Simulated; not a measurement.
**HfS2 (model structure): what the settings do to the optical spectrum**

Settings are changed, step by step, from a base run on HfS2 (model structure). The cell was made here by substitution or stacking, whether or not such a phase is known.

Calculated with an electronic-structure code; DFT, PBE, plane-wave PAW, default files, scalar-relativistic, independent-particle optical response without local fields.

## (1) Set-up

The cell holds 3 atoms: 1 Hf and 2 S. Its edges and angles: a = 3.536 Å, b = 3.536 Å, c = 29.703 Å, α = 90.0°, β = 90.0°, γ = 120.0°. All Ti replaced by Hf in a single layer of TiS2. Vacuum lies along c. The height across the vacuum is the one that the program set for its solve, not the one typed.

## (2) Relaxation

The structure was built or cut out here, so it is relaxed before any spectrum is computed.

This step: DFT, PBE, plane-wave PAW, default files, scalar-relativistic, relaxation.

Contents of input.yaml:

```yaml
crystal:
  lattice:
    - [3.53649189, 0.0, 0.0]
    - [-1.76824595, 3.06269182, 0.0]
    - [0.0, 0.0, 18.8475]
  atoms:
    - { symbol: Hf, position: [0.0, 0.0, 0.5] }
    - { symbol: S, position: [0.33333333, 0.66666667, 0.42170327] }
    - { symbol: S, position: [0.66666667, 0.33333333, 0.57829673] }
  periodic: [true, true, false]
kpoints:
  mp_grid: { grid: [9, 9, 1] }
scf:
  occupations: { method: fermi_dirac, width: 0.05 }
hamiltonian:
  xc: pbe
  pseudopotentials: { kind: paw }
output:
  forces: true
  stress: true
relax:
  f_tol: 0.02
  max_steps: 50
  cell: {}
```

The run is started by

```sh
$ dft run input.yaml --threads 4 --pin off --max-ram 8192MiB --backend cpu --events-out ev --progress --plain --runs-dir out
```

Numbers of over 12 decimals in the logs are rounded to 6 here.

Log:

```text
[...]
F+E_penalty+E_count = -17530.20499276 eV   max|allowed force component| = 9.187e-3 eV/Å   (the final SCF, on the basis selected at the relaxed cell)
  cell:  # Å, volume = 343.1785 Å³
    - [3.652549, 2.9814861380228175e-9, 0]
    - [-1.826275, 3.163200, 0]
    - [0, 0, 29.702790]
  atoms:
    - { symbol: Hf, position: [0, 0, 0.317268] }
    - { symbol: S, position: [0.333333, 0.666667, 0.268614] }
    - { symbol: S, position: [0.666667, 0.333333, 0.365923] }
[key lines of the parts left out:]
SCF converged after 7 iterations
Free energy (F): -17530.204993 eV
Fermi energy:    -5.770263 eV
P = ½ c Tr σ = 0.0037 N/m
```

It took 13 s on 4 threads of Intel Xeon Platinum 8488C (Sapphire Rapids), shared host; peak memory 0.69 GiB; 23 s of CPU time.

With the open boundary the program solves in a cell lengthened to 29.7 Å along the normal; volumes below are of that cell.

Step by step:

```
step  energy less that of the first step (eV)  largest force component (eV/Å)  volume (Å³)
   1                                   0.0000                          0.2822       321.72
   2                                  -0.0779                          0.0206       343.85
   3                                  -0.0780                          0.0096       343.18
  4*                                  -0.0787                          0.0092       343.18
```

Relaxation steps marked * repeat the geometry before them on a plane-wave basis chosen anew for their cell, so energy and pressure can jump there.

The run keeps the 12 symmetry operations that it works with, so distortions that break them were not tested.

```
cell as run  before  after  change
      a (Å)   3.536  3.653  +3.3 %
      b (Å)   3.536  3.653  +3.3 %
```

The atoms that moved most (Å, along periodic axes as changes of fractional coordinates times the final cell, across vacuum about the mean position):

```
atom     dx     dy      dz  length
  S3  0.000  0.000  -0.031   0.031
  S2  0.000  0.000   0.031   0.031
```

Final coordinates:

```xyz
3
Lattice="3.6525 0.0000 0.0000 -1.8263 3.1632 0.0000 0.0000 0.0000 29.7028" Properties=species:S:1:pos:R:3
Hf    0.0000    0.0000    9.4238
S     0.0000    2.1088    7.9786
S     1.8263    1.0544   10.8689
```

The relaxation ends with a largest force component of 0.0092 eV/Å.

## (3) Spectrum

With the density converged, the vertical transitions are summed over the zone.

This step: DFT, PBE, plane-wave PAW, default files, scalar-relativistic, independent-particle optical response without local fields.

Contents of input.yaml:

```yaml
crystal:
  lattice:
    - [3.6525492013, 3.0e-09, 0.0]
    - [-1.8262746032, 3.1632003954, 0.0]
    - [0.0, 0.0, 17.89]
  atoms:
    - { symbol: Hf, position: [0.0, 0.0, 0.5] }
    - { symbol: S, position: [0.3333333333, 0.6666666667, 0.4192190884] }
    - { symbol: S, position: [0.6666666667, 0.3333333333, 0.5807809116] }
kpoints:
  mp_grid: { grid: [8, 8, 1] }
scf:
  occupations: { method: fixed }
hamiltonian:
  xc: pbe
  pseudopotentials: { kind: paw }
output:
  optics:
    e_range: [0, 15]
    de: 0.05
    sigma: 0.1
    nscf_kmesh: { grid: [15, 15, 1] }
    bands: { spectra_wanted_up_to: 15 }
```

Log:

```text
[...]
Crystal: 3 atoms, lattice volume = 206.696 Å³
Basis set: ecut = 420 eV, 3935 PW (Γ)
Bands: 23, of which v1, the nominal top of the filled ones, is band 19 counted from 1 (18 counted from 0)
[...]
k-points: 10 of 64
[...]
SCF 1 converged in 10 iterations: F = -17530.204068 eV  dr2 = 5.03e-13
[...]
SCF converged after 10 iterations
Free energy (F): -17530.204068 eV
[...]
Fermi energy:    -1.439906 eV
[...]
(head of the table of spectra)
# eps_inf(xx yy zz) = 4.150657 4.150657 2.826986
# eps_inf_bands = all
# eps_inf_summed_bands(xx yy zz) = 4.136417 4.136417 2.812217
# eps_inf_completed(xx yy zz) = 4.150657 4.150657 2.826986
# k_sum = mesh_cells
# eps2_relative_error = 0.0007
# eps_inf_relative_error = 0.0038
# f_sum_n_eff(xx yy zz) = 21.189036 21.189036 21.119233 of n_electrons = 38.000000
# f_sum_n_eff_momentum_only(xx yy zz) = 22.969330 22.969330 22.970709
# n_bands = 60
# n_bands_set_by = photon_energy
# valid_up_to_ev = 20.512316
# evaluated_top_ev = 84.350000
# all_electron_strengths = true
# band_completion = completed
# lanczos_steps = 7
# wanted_up_to_ev = 15.000000
# change_inside_cells = 0.0002 (estimated)
```

Run time: 26 s. Hardware: 4 threads; peak memory 1.1 GiB; 72 s of CPU time.

Numbers from this step:

```
static polarisability along x                         : 4.485 Å
onset (0.5 % absorbance, or the direct gap if higher) : 2.072 eV
strongest absorbance peak                             : 2.570 eV
peak absorbance                                       : 20.72 %
least direct gap on the mesh                          : 2.072 eV
bands summed                                          : 60
spectra valid up to                                   : 20.51 eV
program's estimate of the k-sum error in Im epsilon   : 0.07 %
electrons in the f-sum                                : 21.19
```

The absorbance of the free sheet, E ∥ x or y has structure finer than the step of the table below, so its rows give means over 0.25 eV, whole bins alone (the curve runs from 0 to 15 eV). Peaks (eV: height): 2.550: 20.6, 4.600: 7.10, 5.350: 18.4, 6.350: 18.4, 8.800: 12.0, 9.800: 11.6, 13.350: 9.44.

Absorbance of the free sheet, E ∥ x or y against photon energy; means over each step:

```
photon energy (eV)  absorbance of the free sheet, E ∥ x or y (%)
              1.75                                       0.00176
              2.00                                          1.02
              2.25                                          6.74
              2.50                                          17.9
              2.75                                          14.1
              3.00                                          8.28
              3.25                                          5.41
              3.50                                          3.77
              3.75                                          3.01
              4.00                                          3.09
              4.25                                          3.67
              4.50                                          5.86
              4.75                                          4.69
              5.00                                          5.65
              5.25                                          13.9
              5.50                                          15.9
              5.75                                          13.5
              6.00                                          14.9
              6.25                                          16.8
              6.50                                          15.0
              6.75                                          13.4
              7.00                                          14.8
              7.25                                          12.9
              7.50                                          10.3
              7.75                                          9.21
              8.00                                          10.4
              8.25                                          8.93
              8.50                                          8.78
              8.75                                          11.2
              9.00                                          10.2
              9.25                                          9.21
              9.50                                          9.16
              9.75                                          11.0
             10.00                                          10.7
             10.25                                          9.46
             10.50                                          6.94
             10.75                                          6.76
             11.00                                          6.48
             11.25                                          5.76
             11.50                                          5.76
             11.75                                          6.76
             12.00                                          7.16
             12.25                                          7.92
             12.50                                          6.81
             12.75                                          6.38
             13.00                                          7.22
             13.25                                          8.59
             13.50                                          7.95
             13.75                                          6.83
             14.00                                          7.42
             14.25                                          6.10
             14.50                                          5.21
             14.75                                          4.95
```

## (4) Spin-orbit coupling

Spin-orbit coupling splits p, d and f bands, most on heavy atoms, and doubles the states to solve for.

This step: DFT, PBE, plane-wave PAW, default files, with spin-orbit coupling, independent-particle optical response without local fields.

Edit input.yaml of step 3 so:

```diff
@@ -15,3 +15,6 @@
   xc: pbe
-  pseudopotentials: { kind: paw }
+  pseudopotentials: { kind: paw_fr }
+magnetization:
+  noncollinear: true
+  spin_orbit: true
 output:
```

Log:

```text
[...]
Crystal: 3 atoms, lattice volume = 206.696 Å³
Basis set: ecut = 420 eV, 3935 PW (Γ)
Bands: 46, of which v1, the nominal top of the filled ones, is band 38 counted from 1 (37 counted from 0)
[...]
k-points: 10 of 64
[...]
SCF 1 converged in 11 iterations: F = -17548.840531 eV  dr2 = 6.55e-12
[...]
SCF converged after 11 iterations
Magnetization: |M| = 0.0000 μB,  M = (+0.0000, +0.0000, +0.0000) μB
[...]
Free energy (F): -17548.840531 eV
[...]
Fermi energy:    -1.372254 eV
[...]
(head of the table of spectra)
# eps_inf(xx yy zz) = 4.150267 4.150267 2.825487
# eps_inf_bands = all
# eps_inf_summed_bands(xx yy zz) = 4.135856 4.135856 2.810537
# eps_inf_completed(xx yy zz) = 4.150267 4.150267 2.825487
# k_sum = mesh_cells
# eps2_relative_error = 0.0017
# eps_inf_relative_error = 0.0038
# f_sum_n_eff(xx yy zz) = 21.177122 21.177122 21.104974 of n_electrons = 38.000000
# f_sum_n_eff_momentum_only(xx yy zz) = 22.957061 22.957061 22.957201
# n_bands = 119
# n_bands_set_by = photon_energy
# valid_up_to_ev = 20.470311
# evaluated_top_ev = 84.250000
# all_electron_strengths = true
# band_completion = completed
# lanczos_steps = 7
# wanted_up_to_ev = 15.000000
# change_inside_cells = 0.0002 (estimated)
```

Wall time 3.1 min (4 threads); peak memory 2.1 GiB; 8.8 min of CPU time.

Read-outs, printed or worked out from the files:

- onset (0.5 % absorbance, or the direct gap if higher): 1.981 eV
- strongest absorbance peak: 2.613 eV
- peak absorbance: 19.65 %
- least direct gap on the mesh: 1.981 eV
- bands summed: 119
- spectra valid up to: 20.47 eV
- program's estimate of the k-sum error in Im epsilon: 0.17 %
- electrons in the f-sum: 21.18

The absorbance of the free sheet has structure finer than the step of the table below, so its rows give means over 0.25 eV, whole bins alone (the curve runs from 0 to 15 eV). Peaks (eV: height): base run 2.550: 20.6, 4.600: 7.10, 5.350: 18.4, 6.350: 18.4, 8.800: 12.0, 9.800: 11.6, 13.350: 9.44; spin-orbit coupling 2.600: 19.6, 5.400: 17.9, 6.400: 17.7, 6.950: 16.0, 8.000: 11.5, 8.800: 11.8, 10.000: 11.5.

The runs together. Absorbance of the free sheet against photon energy; means over each step:

```
photon energy (eV)  base run (%)  spin-orbit coupling (%)
              1.50             0                        0
              1.75       0.00176                   0.0198
              2.00          1.02                     1.32
              2.25          6.74                     8.14
              2.50          17.9                     16.0
              2.75          14.1                     14.4
              3.00          8.28                     8.38
              3.25          5.41                     5.55
              3.50          3.77                     3.88
              3.75          3.01                     3.12
              4.00          3.09                     3.19
              4.25          3.67                     3.78
              4.50          5.86                     5.89
              4.75          4.69                     4.86
              5.00          5.65                     5.59
              5.25          13.9                     12.0
              5.50          15.9                     16.1
              5.75          13.5                     13.9
              6.00          14.9                     14.8
              6.25          16.8                     15.4
              6.50          15.0                     15.8
              6.75          13.4                     13.7
              7.00          14.8                     14.3
              7.25          12.9                     12.9
              7.50          10.3                     11.1
              7.75          9.21                     9.31
              8.00          10.4                     10.8
              8.25          8.93                     9.09
              8.50          8.78                     8.99
              8.75          11.2                     11.1
              9.00          10.2                     10.5
              9.25          9.21                     9.25
              9.50          9.16                     8.98
              9.75          11.0                     10.7
             10.00          10.7                     11.4
             10.25          9.46                     9.32
             10.50          6.94                     6.96
             10.75          6.76                     6.67
             11.00          6.48                     6.29
             11.25          5.76                     5.74
             11.50          5.76                     5.74
             11.75          6.76                     6.96
             12.00          7.16                     7.37
             12.25          7.92                     7.51
             12.50          6.81                     6.73
             12.75          6.38                     6.73
             13.00          7.22                     7.66
             13.25          8.59                     8.34
             13.50          7.95                     7.80
             13.75          6.83                     6.68
             14.00          7.42                     6.96
             14.25          6.10                     6.08
             14.50          5.21                     5.25
             14.75          4.95                     5.31
```

The static polarisability hardly moves (4.485 to 4.485 Å), the least direct gap goes from 2.07 to 1.98 eV, the onset goes from 2.07 to 1.98 eV and the strongest peak goes from 2.57 to 2.61 eV, at 7.2 times the base run's time.

## (5) Open boundary along the normal

Images of the sheet along the normal can still act on each other, so their distance or their coupling is changed.

This step: DFT, PBE, plane-wave PAW, default files, scalar-relativistic, independent-particle optical response without local fields.

Edit input.yaml of step 4 so:

```diff
@@ -9,2 +9,3 @@
     - { symbol: S, position: [0.6666666667, 0.3333333333, 0.5807809116] }
+  periodic: [true, true, false]
 kpoints:
@@ -15,6 +16,3 @@
   xc: pbe
-  pseudopotentials: { kind: paw_fr }
-magnetization:
-  noncollinear: true
-  spin_orbit: true
+  pseudopotentials: { kind: paw }
 output:
```

Log:

```text
[...]
Crystal: 3 atoms, lattice volume = 341.768 Å³
Basis set: ecut = 420 eV, 6567 PW (Γ)
Bands: 23, of which v1, the nominal top of the filled ones, is band 19 counted from 1 (18 counted from 0)
[...]
k-points: 10 of 64
[...]
SCF 1 converged in 10 iterations: F = -17530.204132 eV  dr2 = 3.81e-12
[...]
SCF converged after 10 iterations
Free energy (F): -17530.204132 eV
[...]
Fermi energy:    -6.406967 eV
[...]
(head of the table of spectra)
# eps_inf(xx yy zz) = 2.905447 2.905447 2.104932
# eps_inf_bands = all
# eps_inf_summed_bands(xx yy zz) = 2.897096 2.897096 2.096348
# eps_inf_completed(xx yy zz) = 2.905447 2.905447 2.104932
# k_sum = mesh_cells
# eps2_relative_error = 0.0007
# eps_inf_relative_error = 0.0039
# f_sum_n_eff(xx yy zz) = 21.255367 21.255367 21.194664 of n_electrons = 38.000000
# f_sum_n_eff_momentum_only(xx yy zz) = 23.056203 23.056203 23.062728
# n_bands = 74
# n_bands_set_by = photon_energy
# valid_up_to_ev = 21.265737
# evaluated_top_ev = 85.150000
# all_electron_strengths = true
# band_completion = completed
# lanczos_steps = 6
# wanted_up_to_ev = 15.000000
# change_inside_cells = 0.0001 (estimated)
```

The job ended after 57 s (4 threads; peak memory 1.6 GiB).

Read-outs, printed or worked out from the files:

- onset (0.5 % absorbance, or the direct gap if higher): 2.072 eV
- strongest absorbance peak: 2.570 eV
- peak absorbance: 20.72 %
- least direct gap on the mesh: 2.072 eV
- bands summed: 74
- spectra valid up to: 21.27 eV
- program's estimate of the k-sum error in Im epsilon: 0.07 %
- electrons in the f-sum: 21.26

The absorbance of the free sheet has structure finer than the step of the table below, so its rows give means over 0.5 eV, whole bins alone (the curve runs from 0 to 15 eV). Peaks (eV: height): base run 2.55: 20.6, 4.60: 7.10, 5.35: 18.4, 6.35: 18.4, 8.80: 12.0, 9.80: 11.6, 13.35: 9.44; open boundary along the normal 2.55: 20.6, 5.35: 18.4, 6.35: 18.4, 8.80: 11.9, 9.85: 11.8, 12.30: 9.46, 13.40: 8.65.

The runs together. Absorbance of the free sheet against photon energy; means over each step:

```
photon energy (eV)  base run (%)  open boundary along the normal (%)
               1.5             0                                   0
               2.0          1.64                                1.64
               2.5          15.4                                15.4
               3.0          8.54                                8.54
               3.5          3.87                                3.87
               4.0          3.13                                3.13
               4.5          5.30                                5.30
               5.0          6.44                                6.44
               5.5          15.6                                15.6
               6.0          14.8                                14.8
               6.5          15.1                                15.1
               7.0          14.3                                14.3
               7.5          10.4                                10.5
               8.0          9.79                                9.77
               8.5          9.31                                9.25
               9.0          10.4                                10.4
               9.5          9.44                                9.43
              10.0          10.8                                10.9
              10.5          7.31                                7.25
              11.0          6.42                                6.37
              11.5          5.86                                5.94
              12.0          7.25                                6.98
              12.5          7.04                                7.20
              13.0          7.25                                7.44
              13.5          7.89                                7.91
              14.0          7.12                                6.80
              14.5          5.27                                5.42
```

The static polarisability stays at 4.49 Å, the least direct gap stays at 2.07 eV, the onset stays at 2.07 eV and the strongest peak stays at 2.57 eV, at 2.2 times the base run's time.

[end of part 1 of 2]

[Logs are printed without paths, hosts, clocks, repeated set-up lines and the standing remarks that a program may print on its own settings, such as how far it seeks lower states.]

[Hosts, paths, dates, database ids (printed as entryN), source tags and the programs' standing remarks are cut or masked in the printed files.]
